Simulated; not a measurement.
# Bands by layer and vacuum level of the (311) face of fcc Sr (9-atom slab), part 2 of 3

Wanted: the bands by layer, the work function or ionisation potential, and valence spectra of the (311) face of fcc Sr (9-atom slab).

DFT, PBE, plane-wave PAW, default files, scalar-relativistic.

So far, work function, upper face (eV): step 3 (relaxing the atoms) 2.48.

**4. Layer-resolved bands, DOS and potential**

The main run: bands along the zone's path, each state's share in the top and middle regions, the DOS and the planar potential.

The input, input.yaml:

```yaml
crystal:
  lattice:
    - [4.3025326315, 0.0, 0.0]
    - [-6.4537989472, 7.1349431934, 0.0]
    - [0.0, 0.0, 27.6768486268]
  atoms:
    - { symbol: Sr, position: [0.3764163955, 0.5842775969, 0.7577722612] }
    - { symbol: Sr, position: [0.1827676381, 0.121845092, 0.6954338389] }
    - { symbol: Sr, position: [-0.0023339736, 0.6651106842, 0.6313226463] }
    - { symbol: Sr, position: [0.8181818182, 0.2121212121, 0.566286668] }
    - { symbol: Sr, position: [0.6363636364, 0.7575757576, 0.5] }
    - { symbol: Sr, position: [0.4545454547, 0.3030303031, 0.433713332] }
    - { symbol: Sr, position: [0.2750612465, 0.8500408309, 0.3686773537] }
    - { symbol: Sr, position: [0.0899596348, 0.3933064231, 0.3045661611] }
    - { symbol: Sr, position: [0.8963108774, 0.9308739182, 0.2422277388] }
kpoints:
  mp_grid: { grid: [12, 12, 1] }
scf:
  occupations: { method: fermi_dirac, width: 0.05 }
  n_extra_bands: 28
hamiltonian:
  xc: pbe
  pseudopotentials: { kind: paw }
output:
  forces: true
  write_potential: true
  volumetric_format: []
  efg: { contact_densities: true }
  dos:
    projected: true
    de: 0.05
    e_range: [-30, 12]
    method: { smearing: { sigma: 0.15, scheme: gaussian } }
  eigenstates:
    kpoints:
      - [0.5, 0.0, 0.0]
      - [0.46428571, 0.0, 0.0]
      - [0.42857143, 0.0, 0.0]
      - [0.39285714, 0.0, 0.0]
      - [0.35714286, 0.0, 0.0]
      - [0.32142857, 0.0, 0.0]
      # [... 38 more points ...]
      - [0.4, -0.4, 0.0]
      - [0.45, -0.45, 0.0]
    e_range: [-8.0, 4.0]
    unfold:
      supercell_matrix: [[1, 0, 0], [0, 1, 0], [0, 0, 1]]
      layers:
        axis: 3
        edges: [0.097702, 0.336621, 0.405606, 0.594394, 0.663378, 0.902297]
```

On the command line:

```
> dft run input.yaml --threads 4 --pin off --max-ram 12288MiB --backend cpu --events-out ev --progress --plain --runs-dir out
```

Numbers of over 12 decimals in the logs are rounded to 6 here.

The program printed:

```text
[...]
Crystal: 9 atoms, lattice volume = 849.633 Å³
Basis set: ecut = 420 eV, 16629 PW (Γ), exchange–correlation on 60×144×384 points (8 copies of the dense FFT grid, shifted against one another)
Bands: 73, of which v1, the nominal top of the filled ones, is band 45 counted from 1 (44 counted from 0)
Symmetry: 4 space group operations
[...]
k-points: 43 of 144
[...]
SCF iter   1: F=—  HF=-31896.669771 eV  |F-HF|=—  |Δ(HF+E_count)|=         —  Δρ=3.05e-3  dr2=5.13e0  ethr=1.77e-3  ⟨swp⟩=12.4  Hψ=21222  notcnv=0  defer=170
[...]
SCF iter   8: F=-31896.521010 eV  HF=-31896.521010 eV  |F-HF|=8.45e-9  |Δ(HF+E_count)|=   7.18e-8  Δρ=1.35e-6  dr2=4.58e-8  ethr=1.11e-10  ⟨swp⟩=24.3  Hψ=33332  notcnv=0
SCF 1 converged in 8 iterations: F = -31896.521010 eV  dr2 = 4.58e-8
[...]
SCF converged after 8 iterations
Free energy (F): -31896.521010 eV
[...]
Internal energy: -31896.423126 eV  (E = F + TS)
E sigma→0 (E₀):  -31896.472068 eV
Entropy (-TS):   -0.097884 eV (-10.876 meV/atom)
Fermi energy:    2.016190 eV
[...]
--- Forces (eV/Å), atoms counted from 1 ---
  atom   1  Sr    -0.00000000    -0.00983559     0.01327905
  atom   2  Sr     0.00000000     0.00476499     0.00320382
  atom   3  Sr     0.00000000     0.00046994    -0.01802764
  atom   4  Sr     0.00000000     0.00697540    -0.06156597
  atom   5  Sr    -0.00000000     0.00000000     0.00000000
  atom   6  Sr    -0.00000000    -0.00697540     0.06156597
  atom   7  Sr    -0.00000000    -0.00046994     0.01802764
  atom   8  Sr    -0.00000000    -0.00476499    -0.00320382
  atom   9  Sr     0.00000000     0.00983559    -0.01327905
  max |Σ_I F_I| component: 1.21e-17 eV/Å
[...]
atom   1  Sr V_zz =    +3.025781   η = 0.9096   by run symmetry: allowed
            electrostatic potential = -5499.431771 V   contact ρ = 401093.790286 e/Å³
  atom   2  Sr V_zz =    +2.790659   η = 0.2135   by run symmetry: allowed
            electrostatic potential = -5499.895673 V   contact ρ = 401088.514065 e/Å³
  atom   3  Sr V_zz =    +1.162555   η = 0.0564   by run symmetry: allowed
            electrostatic potential = -5500.173337 V   contact ρ = 401087.552637 e/Å³
  atom   4  Sr V_zz =    +0.627482   η = 0.0775   by run symmetry: allowed
            electrostatic potential = -5500.098867 V   contact ρ = 401087.477474 e/Å³
  atom   5  Sr V_zz =    +0.764028   η = 0.0399   by run symmetry: allowed
            electrostatic potential = -5500.050482 V   contact ρ = 401087.723190 e/Å³
  atom   6  Sr V_zz =    +0.627482   η = 0.0775   by run symmetry: allowed
            electrostatic potential = -5500.098867 V   contact ρ = 401087.477474 e/Å³
  atom   7  Sr V_zz =    +1.162555   η = 0.0564   by run symmetry: allowed
            electrostatic potential = -5500.173337 V   contact ρ = 401087.552637 e/Å³
  atom   8  Sr V_zz =    +2.790659   η = 0.2135   by run symmetry: allowed
            electrostatic potential = -5499.895673 V   contact ρ = 401088.514065 e/Å³
  atom   9  Sr V_zz =    +3.025781   η = 0.9096   by run symmetry: allowed
            electrostatic potential = -5499.431771 V   contact ρ = 401093.790286 e/Å³
--- Band table (eV; the first three rows and the last of 43) ---
  k-point 0: bands = [... 41 lower, 1.0586, 1.3192, 1.7053, 1.7424, 1.9751, 2.0718, 2.1234, 2.2292, ... 24 higher]
  k-point 1: bands = [... 41 lower, 0.9911, 1.2191, 1.5661, 1.7768, 1.9990, 2.0841, 2.1963, 2.2765, ... 24 higher]
  k-point 2: bands = [... 41 lower, 0.8743, 1.0558, 1.3364, 1.6574, 2.1385, 2.1501, 2.2430, 2.3861, ... 24 higher]
  k-point 42: bands = [... 41 lower, 1.3395, 1.4245, 1.7213, 1.9948, 2.0808, 2.1908, 2.2505, 2.3548, ... 24 higher]
```

Wall time 1.9 min (4 threads of Arm Neoverse V1, shared host); peak memory 3.1 GiB; 7.5 min of CPU time.

This step gave:

```yaml
free_energy: -31896.5210 eV
energy_at_zero_smearing: -31896.4721 eV
smearing_term_ts: 0.09788 eV
fermi_energy: 2.016 eV
share_of_occupied_states_in_no_projected_shell: 0.0553 of the occupied states in the window
dos_at_the_fermi_level: 12.20 states/eV/cell
work_function_upper_face: 2.478 eV
work_function_lower_face: 2.478 eV
```

A(k,E), total over k along the path and E. Zero: Fermi level.

Values in eV⁻¹, 12 rows by 16 columns, each cell a mean:
```
 7.7  6.6  7.6  9.8 11.1 11.1 10.0  8.3  8.4  7.6  8.4 10.2 11.1 10.0  8.4  7.9
 8.0  9.4  9.6  8.6  7.9  8.1  8.1  7.4  7.5  9.2  9.6  8.5  7.9  8.3  7.9  7.7
10.8  9.9  8.7  8.0  7.2  7.5  8.1 11.3 11.5  9.5  7.7  7.7  7.2  8.0 10.7 11.0
 6.5  5.2  3.8  3.8  4.8  3.1  3.3  6.7  5.9  4.2  2.9  3.1  4.8  5.1  5.4  6.7
 4.1  4.7  3.9  3.4  2.7  3.6  3.6  3.2  2.2  3.7  3.7  3.8  2.8  2.4  2.1  3.4
 0.5  1.3  2.5  1.8  1.7  2.3  3.0  0.9  2.1  2.5  3.7  2.2  1.7  1.6  2.1  0.9
 0.2  0.2  0.8  1.9  1.9  2.0  1.4  0.2  0.3  0.5  0.8  1.9  1.9  2.0  0.9  0.2
 0.1  0.1  0.1  0.4  0.9  0.5  0.2  0.1  0.1  0.1  0.2  0.4  0.9  0.5  0.2  0.1
 0.1  0.1  0.1  0.1  0.1  0.1  0.1  0.1  0.1  0.1  0.1  0.1  0.1  0.1  0.1  0.1
 0.0  0.0  0.1  0.1  0.1  0.1  0.1  0.0  0.1  0.1  0.1  0.1  0.1  0.1  0.1  0.0
 0.0  0.0  0.0  0.0  0.0  0.0  0.0  0.0  0.0  0.0  0.0  0.0  0.0  0.0  0.0  0.0
 0.0  0.0  0.0  0.0  0.0  0.0  0.0  0.0  0.0  0.0  0.0  0.0  0.0  0.0  0.0  0.0
```
Columns: k along the path (Å⁻¹) from 0 to 3.51 (not evenly spaced); rows upwards: E (eV) from -7.7 to 2.55.

A(k,E), top over k along the path and E. Zero: Fermi level.

Values in eV⁻¹, 12 rows by 16 columns, each cell a mean:
```
2.45 2.10 2.23 2.36 2.40 2.37 2.46 2.61 2.52 2.24 2.35 2.37 2.40 2.43 2.43 2.49
2.09 2.48 2.46 2.31 2.27 2.26 2.12 2.00 2.12 2.44 2.37 2.31 2.28 2.25 2.16 2.09
2.65 2.39 2.16 2.06 1.90 1.99 2.18 2.74 2.73 2.31 2.07 2.03 1.90 2.07 2.58 2.67
1.56 1.25 0.91 0.91 1.13 0.73 0.80 1.47 1.25 1.00 0.67 0.74 1.12 1.17 1.18 1.51
0.79 1.04 0.93 0.75 0.57 0.83 0.80 0.70 0.55 0.86 0.95 0.86 0.57 0.51 0.51 0.72
0.10 0.22 0.56 0.48 0.44 0.56 0.73 0.17 0.43 0.54 0.81 0.55 0.44 0.44 0.50 0.17
0.04 0.05 0.14 0.42 0.48 0.46 0.25 0.04 0.06 0.09 0.15 0.41 0.48 0.44 0.17 0.04
0.02 0.03 0.03 0.07 0.14 0.09 0.04 0.02 0.03 0.03 0.04 0.07 0.14 0.08 0.03 0.02
0.02 0.02 0.02 0.02 0.03 0.03 0.02 0.02 0.02 0.02 0.02 0.02 0.03 0.02 0.02 0.02
0.01 0.01 0.01 0.01 0.02 0.01 0.01 0.01 0.01 0.01 0.01 0.01 0.02 0.01 0.01 0.01
0.01 0.01 0.01 0.01 0.01 0.01 0.01 0.01 0.01 0.01 0.01 0.01 0.01 0.01 0.01 0.01
0.01 0.01 0.01 0.01 0.01 0.01 0.01 0.01 0.01 0.01 0.01 0.01 0.01 0.01 0.01 0.01
```
Columns: k along the path (Å⁻¹) from 0 to 3.51 (not evenly spaced); rows upwards: E (eV) from -7.7 to 2.55.

A(k,E), middle over k along the path and E. Zero: Fermi level.

Ten even steps from '_' (0.01 eV⁻¹) to '@' (4.03 eV⁻¹), each cell a mean:
```
------::--++##%%@@@@@@@@##======++==--==**%%@@@@%%##**++==--
----::----==++++++++++++==----------==++++++++++++==--------
--==**##****++========++====------==******++======++++------
%%##**##%%**++======++**########%%@@%%%%##++======++##%%%%%%
%%%%%%********======++==++%%@@%%%%##++++++++++====++**%%%%%%
**++====--::--++++==::::--****##**==--::::::==++++++++******
======--::::::------::..::++++==----::::::::------------++++
==++----::::::::--::::::--==::..::--::::::::::------::::::==
------------::....::::::::::......::::::::::::............--
____..--::::........::::..__::......::::--::..............__
________..............::..____..::::::--................____
__________....__..__......______________....__..__....______
____________..........____________________..........________
________________..____________________________..____________
____________________________________________________________
____________________________________________________________
____________________________________________________________
____________________________________________________________
____________________________________________________________
____________________________________________________________
____________________________________________________________
____________________________________________________________
```
Columns: k along the path (Å⁻¹) from 0 to 3.51 (not evenly spaced); rows upwards: E (eV) from -7.7 to 2.55.

Peaks of A(k,E) at the labelled points: for each region the eleven nearest the zero at most, each over 6 % of that point's highest, and the highest may be left out; weight and spread sum the levels within three half widths or 0.3 eV, so near peaks share levels. Peaks of the spectral function, the first 40 of 128 rows:

```tsv
point	weight on	E (eV)	A (1/eV)	weight near the peak	rms spread of levels (eV)
(½,0)	total	-1.14	7.445	4	0.103
(½,0)	total	-0.56	6.378	5	0.234
(½,0)	total	-0.3	7.231	7	0.289
(½,0)	total	0.36	11.79	11	0.243
(½,0)	total	1.12	10.29	8	0.196
(½,0)	total	1.98	9.621	7	0.212
(½,0)	total	2.48	7.958	6	0.248
(½,0)	top	-1.08	1.33	1.034	0.203
(½,0)	top	-0.62	1.412	1.251	0.25
(½,0)	top	-0.3	1.815	1.747	0.29
(½,0)	top	0.16	2.64	2.284	0.261
(½,0)	top	0.34	2.6	2.878	0.265
(½,0)	top	0.7	3.195	2.552	0.247
(½,0)	top	1.16	2.388	1.916	0.281
(½,0)	top	1.96	3.39	2.278	0.176
(½,0)	top	2.48	2.565	1.56	0.212
(½,0)	middle	-1.18	2.839	1.376	0.078
(½,0)	middle	-0.56	2.143	1.328	0.194
(½,0)	middle	-0.3	2.014	2.106	0.291
(½,0)	middle	0.18	3.667	2.964	0.191
(½,0)	middle	0.34	3.763	3.039	0.201
(½,0)	middle	0.92	3.627	2.943	0.229
(½,0)	middle	2.1	1.732	1.303	0.191
(½,0)	middle	2.28	1.835	1.331	0.194
Γ	total	-3.16	2.707	2	0.177
Γ	total	-2.56	2.549	1	0
Γ	total	-1.82	2.633	1	0
Γ	total	-0.98	4.461	3	0.168
Γ	total	-0.7	4.066	5	0.334
Γ	total	-0.28	6.492	6	0.274
Γ	total	0.08	8.46	8	0.281
Γ	total	0.48	7.532	7	0.287
Γ	total	1.14	9.278	7	0.232
Γ	total	1.58	8.292	6	0.249
Γ	total	2.32	14.62	13	0.229
Γ	top	-3.16	0.723	0.408	0.161
Γ	top	-2.56	0.756	0.308	0
Γ	top	-1.82	0.65	0.249	0
Γ	top	-1.04	0.849	0.605	0.18
Γ	top	-0.7	0.948	1.088	0.33
```

The DOS has structure finer than the step of the table below, so its rows give means over 1 eV, whole bins alone (the curve runs from -21.2 to 2.27 eV). Peaks (eV: height): total -19.2: 41.2, -18.6: 98.3, 0.9: 24.8; Sr 4d* 0.9: 24.2, 2.1: 20.2; Sr 5s -1.0: 6.74; Sr 5p -1.6: 0.0591; Sr 4p -19.2: 41.1, -18.6: 98.0.

* holds the states left over by the projection beside any projected weight of its own. DOS against E, zero at the Fermi level; means over each step; values in states/eV/cell:

```tsv
E (eV)	total	Sr 4d*	Sr 5s	Sr 5p	Sr 4p
-20	0.194	0	3.6e-4	0	0.194
-19	43.1	0	0.106	0	43.0
-18	10.7	0	0.0199	0	10.7
-17	0	0	0	0	0
-16	0	0	0	0	0
-15	0	0	0	0	0
-14	0	0	0	0	0
-13	0	0	0	0	0
-12	0	0	0	0	0
-11	0	0	0	0	0
-10	0	0	0	0	0
-9	0	0	0	0	0
-8	0	0	0	0	0
-7	0	0	0	0	0
-6	0	0	0	0	0
-5	0	0	0	0	0
-4	0.0577	8.2e-5	0.0575	1.7e-4	0
-3	1.85	0.0120	1.82	0.0172	0
-2	4.24	0.153	4.03	0.0495	0
-1	7.57	1.37	6.15	0.0425	0
0	13.9	11.4	2.49	0.00824	0
1	20.1	19.7	0.457	0.00314	0
```

Simulated valence spectra by photon energy, shown to 13 eV, since a deeper line would dwarf them at some energies; the 100 % can be that line's tail at the edge; this run's widths, added to any smearing of the DOS itself: Gaussian 0.15 eV, Lorentzian 0.05 eV plus 0.03 an eV of depth. Intensity against binding energy, zero at the Fermi level; values in % of the maximum within 13 eV:

```tsv
binding energy (eV)	21.2 eV	100 eV	1253.6 eV	1486.7 eV	5414.7 eV
-1.0	0.402	1.14	1.87	2.06	1.83
-0.5	1.18	2.11	2.89	3.11	2.65
0.0	69.6	66.9	67.0	66.1	32.8
0.5	53.7	84.3	86.2	91.6	90.0
1.0	23.8	66.6	69.6	77.5	98.1
1.5	8.67	44.7	47.1	53.7	75.7
2.0	3.39	30.4	32.8	37.9	55.7
2.5	1.64	23.2	25.5	29.6	44.2
3.0	0.758	14.4	16.8	19.6	28.9
3.5	0.264	5.09	6.96	8.03	10.9
4.0	0.0926	1.53	2.89	3.26	3.24
4.5	0.0626	1.28	2.70	3.03	2.76
5.0	0.0469	1.24	2.75	3.09	2.72
5.5	0.0368	1.26	2.88	3.23	2.80
6.0	0.0297	1.31	3.06	3.43	2.94
6.5	0.0246	1.39	3.28	3.68	3.12
7.0	0.0207	1.48	3.54	3.97	3.36
7.5	0.0177	1.60	3.84	4.31	3.63
8.0	0.0153	1.73	4.19	4.70	3.95
8.5	0.0134	1.89	4.60	5.15	4.32
9.0	0.0118	2.08	5.07	5.68	4.76
9.5	0.0105	2.30	5.63	6.31	5.28
10.0	0.00935	2.56	6.28	7.04	5.89
10.5	0.00841	2.87	7.06	7.91	6.61
11.0	0.00761	3.24	7.99	8.96	7.48
11.5	-	3.70	9.13	10.2	8.55
12.0	-	4.26	10.5	11.8	9.85
12.5	-	4.96	12.3	13.8	11.5
```

Maxima picked by a test of local sharpness, so broad peaks and shoulders can be missing; peaks within 0.45 eV of a curve's cut are left out. Valence peaks, by row:

```tsv
photon energy (eV)	binding energy (eV)	height (% of the maximum within 13 eV)	main shell	its share (%)
21.2	0.1	100	Sr 4d*	99.42
100	18.65	1319	Sr 4p	99.95
100	0.1	100	Sr 4d*	80.43
1254	18.65	3487	Sr 4p	99.98
1254	0.1	100	Sr 4d*	78.65
1487	18.65	3912	Sr 4p	99.98
1487	0.55	91.92	Sr 5s	58.04
1487	0.15	100	Sr 4d*	70.37
5415	18.65	3276	Sr 4p	99.96
5415	0.75	100	Sr 5s	92.53
```

The planar mean, electrostatic potential oscillates, so the rows of the table below give means over windows of 1.73 Å about each position, cut where the curve ends. Its maxima inside the range that stand out by 2 % of the span (Å: eV): 7.6: -2.17, 9.4: -1.67, 11.1: -1.55, 13.0: -1.46, 14.7: -1.46, 16.6: -1.55, 18.3: -1.67, 20.0: -2.17. Its minima: 6.8: -6.92, 8.4: -6.78, 10.2: -6.72, 12.0: -6.72, 13.8: -6.72, 15.7: -6.72, 17.4: -6.72, 19.3: -6.78, 20.9: -6.92.

From the Fermi level. Table of planar mean, electrostatic potential by z; means over each step:

```tsv
z (Å)	planar mean, electrostatic potential (eV)
0.86	2.48
2.59	2.46
4.32	2.18
6.05	-2.36
7.78	-4.47
9.51	-4.06
11.24	-3.95
12.97	-3.79
14.70	-3.79
16.43	-3.95
18.16	-4.06
19.89	-4.47
21.62	-2.35
23.35	2.18
25.08	2.46
26.81	2.48
```

Window up to 2.3 eV. Shell moments, by row:

```tsv
element	shell	occupied states an atom	centre of occupied part (eV)	rms width of occupied part (eV)	centre up to the window's top (eV)	rms width up to the window's top (eV)
Sr	5s	1.568	-1.583	1.834	-1.372	1.892
Sr	4p	5.985	-18.75	0.2905	-18.75	0.2905
Sr	4d*	0.4428	-0.4858	0.4657	0.9959	0.7917
```

Recipe: projected DOS times atomic cross section and asymmetry factor (unpolarised light, 54.7° from the beam), occupied states only, Fermi edge at 20 K, a Lorentzian width of 0.05 eV growing by 0.03 eV per eV of binding energy, and a resolution of 0.15 eV. Each atom is damped by exp[−depth/(λ cos θ)], θ = 0° from the normal, λ from the universal curve. Curves are cut 10 eV under the photon energy, above any shell that the free atom's threshold puts out of reach, or at the lower edge of the window: 11.2 eV at 21.2 eV, 21.2 eV at 100 eV, 21.2 eV at 1253.6 eV, 21.2 eV at 1486.7 eV and 21.2 eV at 5414.7 eV. A star in tables and legends marks shells that hold the states left over by the projection (5.5 % of the filled ones), a stand-in for orbitals that the files don't project on. Matrix elements of the solid and inelastic losses aren't modelled, nor non-dipole terms, which matter above 3 keV.

Share of each shell in the spectrum's area (%), by photon energy:

```tsv
shell	21.2 eV	100 eV	1253.6 eV	1486.7 eV	5414.7 eV
Sr 5s	4.1	4.9	2.2	2.3	4.3
Sr 4p	0.0	92.3	96.6	96.7	95.4
Sr 4d*	95.8	2.8	1.2	1.0	0.3
```

Regions along c: top from 18.4 to 25.0 Å, middle from 11.2 to 16.5 Å.

States with weight above 0.08 nearest the zero at (½,0) of the zone, within the window kept, -3.5 to 2.6 eV (levels that the program groups as degenerate share a row):

```tsv
E (eV)	weight, total	weight, top	weight, middle
-0.35	1.00	0.23	0.21
-0.28	1.00	0.32	0.25
-0.06	1.00	0.23	0.35
0.11	1.00	0.31	0.27
0.14	1.00	0.24	0.30
0.17	1.00	0.15	0.41
0.29	1.00	0.27	0.28
0.37	1.00	0.09	0.50
0.38	1.00	0.23	0.24
0.53	1.00	0.25	0.28
```

States with weight above 0.08 nearest the zero at Γ of the zone, within the window kept, -3.5 to 2.6 eV (levels that the program groups as degenerate share a row):

```tsv
E (eV)	weight, total	weight, top	weight, middle
-0.70	1.00	0.25	0.19
-0.31	1.00	0.27	0.32
-0.27	1.00	0.22	0.31
-0.04	1.00	0.29	0.10
0.06	1.00	0.06	0.76
0.11	1.00	0.32	0.18
0.21	1.00	0.21	0.36
0.48	1.00	0.32	0.19
0.49	1.00	0.27	0.31
0.67	1.00	0.33	0.11
```

States with weight above 0.08 nearest the zero at (0,½) of the zone, within the window kept, -3.5 to 2.6 eV (levels that the program groups as degenerate share a row):

```tsv
E (eV)	weight, total	weight, top	weight, middle
-0.77	1.00	0.16	0.39
0.09	1.00	0.31	0.19
0.22	1.00	0.41	0.07
0.38	1.00	0.15	0.42
0.42	1.00	0.32	0.19
0.59	1.00	0.25	0.21
0.74	1.00	0.26	0.37
0.88	1.00	0.36	0.19
0.94	1.00	0.42	0.05
1.08	1.00	0.18	0.43
```

States with weight above 0.08 nearest the zero at (½,½) of the zone, within the window kept, -3.5 to 2.6 eV (levels that the program groups as degenerate share a row):

```tsv
E (eV)	weight, total	weight, top	weight, middle
-0.35	1.00	0.23	0.21
-0.28	1.00	0.32	0.25
-0.06	1.00	0.23	0.35
0.11	1.00	0.31	0.27
0.14	1.00	0.24	0.30
0.17	1.00	0.15	0.41
0.29	1.00	0.27	0.28
0.37	1.00	0.09	0.50
0.38	1.00	0.23	0.24
0.53	1.00	0.25	0.28
```

The largest force component on a free atom is 0.018 eV/Å, so the atoms are at rest for these settings too. At the Fermi level the DOS is 12.20 states/eV a cell.

[end of part 2 of 3]

[Logs are printed without paths, hosts, clocks, repeated set-up lines and the standing remarks that a program may print on its own settings, such as how far it seeks lower states.]

[Hosts, paths, dates, database ids (printed as entryN), source tags and the programs' standing remarks are cut or masked in the printed files.]

[Maps of the electrostatic potential energy from the program leave out the sawtooth potential of an applied field or a dipole correction, so their vacuum need not be flat; work functions include it.]
